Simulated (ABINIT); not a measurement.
Related calculations, starting from BaTiO3 (R3m).

```xyz
5
Lattice="2.8274 1.6324 2.3184 -2.8274 1.6324 2.3184 0.0000 -3.2648 2.3184" Properties=species:S:1:pos:R:3 pbc="T T T"
Ba    0.0000    0.0000    0.0000
Ti    0.0000    0.0000    3.3698
O     0.0000    1.6033    2.3988
O    -1.3885   -0.8017    2.3988
O     1.3885   -0.8017    2.3988
```

The cell and positions come from the Crystallography Open Database and are kept as given unless a step says otherwise. Spin-orbit coupling is left out unless a run names it.

G0W0 on LDA (4×4×4 mesh, Godby-Needs plasmon pole), bands and screening cutoff raised together. Program: ABINIT 10.8.3.

```csv
run,1000 / bands,G0W0 gap (eV)
"495 bands, screening to 274.8 eV",2.02,4.121
"241 bands, screening to 164.9 eV",4.149,4.136
"163 bands, screening to 123.5 eV",6.135,4.141
"114 bands, screening to 93.3 eV",8.772,4.147
"79 bands, screening to 68.6 eV",12.66,4.253
```

Q: Fit the values against 1000 / bands by a straight line and predict the withheld run, 347 bands, screening to 214.4 eV (1000 / bands = 2.882). How good is the prediction?

Least squares: the means are x = 6.747 and y = 4.160 eV; Σ(x − x̄)(y − ȳ) = 0.7817 and Σ(x − x̄)² = 68.51, so the slope is 0.01141.

G0W0: 4.083 +0.01141 x eV, with an r.m.s. residual of 0.022 eV. It predicts 4.115 eV; the run gave 4.133 eV, a miss of +0.018 eV, 14 % of the range of the series. The form holds roughly.

With all rows in place the slope between neighbours lies between +0.002275 and +0.02728, so the series is no line and its intercept is not to be trusted; the two rows nearest to it give 4.093 eV.

Limits: not at the basis limit; no spin-orbit coupling; coarse k mesh.

Wall times in the study that this comes from, which may hold more runs than are used here (ABINIT, LDA, BaTiO3, 5 atoms, cutoff 38 Ha), all on 4 MPI ranks of Arm Neoverse V2, shared host:

| run | k-mesh | bands | screening cutoff | frequencies | wall time |
| --- | --- | --- | --- | --- | --- |
| SCF | 6×6×6 | – | – | – | 51 s |
| states at fixed density | 4×4×4 | 503 | – | – | 4.8 min |
| screening | 4×4×4 | 79 | 2.5 Ha | plasmon pole | 34 s |
| G0W0 self-energy | 4×4×4 | 79 | 2.5 Ha | plasmon pole | 7.1 s |
| screening | 4×4×4 | 114 | 3.4 Ha | plasmon pole | 77 s |
| G0W0 self-energy | 4×4×4 | 114 | 3.4 Ha | plasmon pole | 12 s |
| screening | 4×4×4 | 163 | 4.5 Ha | plasmon pole | 2.6 min |
| G0W0 self-energy | 4×4×4 | 163 | 4.5 Ha | plasmon pole | 28 s |
| screening | 4×4×4 | 241 | 6.1 Ha | plasmon pole | 5 min |
| G0W0 self-energy | 4×4×4 | 241 | 6.1 Ha | plasmon pole | 77 s |
| screening | 4×4×4 | 347 | 7.9 Ha | plasmon pole | 11 min |
| G0W0 self-energy | 4×4×4 | 347 | 7.9 Ha | plasmon pole | 3.8 min |
| screening | 4×4×4 | 495 | 10.1 Ha | plasmon pole | 24 min |
| G0W0 self-energy | 4×4×4 | 495 | 10.1 Ha | plasmon pole | 12 min |

Each time is that of one step. Some steps read the files of earlier runs, which need not all be listed here.

[Paths, hosts, dates, memory and timing lines, banners, echoed tables and standing remarks are left out of the program output.]

[Logs are printed without paths, hosts, clocks, repeated set-up lines and the standing remarks that a program may print on its own settings, such as how far it seeks lower states.]

[Runs of the session that timed out or met a known fault of the program may be left out.]

[Hosts, paths, dates, database ids (printed as entryN), source tags and the programs' standing remarks are cut or masked in the printed files.]

[G0W0 gaps are taken among the corrected bands and points alone; a level outside them can change the order at an edge.]

[Where the unnamed code stands beside ABINIT at settings called matched, ABINIT's density can come from a denser mesh and the files from another edition; pairs whose starting gaps differed by over 0.03 eV were left out, so agreement reads better than it is.]
